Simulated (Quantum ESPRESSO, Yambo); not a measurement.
Two runs on MgF2 (Sellaite).

The structure is tetragonal, space group P4_2/mnm (No. 136). Conventional cell: a = 4.625 Å, b = 4.625 Å, c = 3.052 Å, α = 90.00°, β = 90.00°, γ = 90.00°. Nearest to Mg lie 6 F at 1.98 to 2.00 Å. F has 3 Mg at 1.98 to 2.00 Å nearest. Farther neighbours and most contacts between anions are not listed.

```xyz
6
Lattice="4.6250 0.0000 0.0000 0.0000 4.6250 0.0000 0.0000 0.0000 3.0520" Properties=species:S:1:pos:R:3 pbc="T T T"
Mg    0.0000    0.0000    0.0000
Mg    2.3125    2.3125    1.5260
F     1.4014    1.4014    0.0000
F     0.9111    3.7139    1.5260
F     3.2236    3.2236    0.0000
F     3.7139    0.9111    1.5260
```

The cell and positions come from the Crystallography Open Database and are kept as given unless a step says otherwise.

The first (Yambo, G0W0 on PBE, norm-conserving files, 4×4×4 mesh, 135 bands, screening to 136.1 eV, Godby-Needs plasmon pole) moved the gap on the mesh from 7.15 eV to 11.12 eV.

**Question.** What gap does the second give (Yambo, one-shot COHSEX on PBE, norm-conserving files, 4×4×4 mesh, 135 bands, screening to 136.1 eV, static)?

12.80 eV, that is +1.68 eV from the first. The static limit lacks the factor Z and usually overshoots.

In the one-shot COHSEX run levels were corrected at 1 k point alone, so a gap called «on the mesh» is the least over those, and an edge elsewhere would be missed.

The 4×4×4 mesh is coarse for this cell, which bears on the long-range parts of exchange and screening.

Wall times in the study that this comes from, which may hold more runs than are used here (PBE, MgF2, 6 atoms, cutoff 76 Ry), all on 4 MPI ranks of Arm Neoverse V1, shared host:

| program | run | k-mesh | bands | wall time |
| --- | --- | --- | --- | --- |
| Quantum ESPRESSO's pw.x | SCF | 4×4×6 | – | 18 s |
| Quantum ESPRESSO's pw.x | states at fixed density | 4×4×4 | 296 | 1.7 min |

Each time is that of one step. Some steps read the files of earlier runs, which need not all be listed here.

[Paths, hosts, dates, memory and timing lines, banners, echoed tables and standing remarks are left out of the program output.]

[Logs are printed without paths, hosts, clocks, repeated set-up lines and the standing remarks that a program may print on its own settings, such as how far it seeks lower states.]

[Runs of the session that timed out or met a known fault of the program may be left out.]

[Hosts, paths, dates, database ids (printed as entryN), source tags and the programs' standing remarks are cut or masked in the printed files.]

[This study's Quantum ESPRESSO runs used version 7.5.]
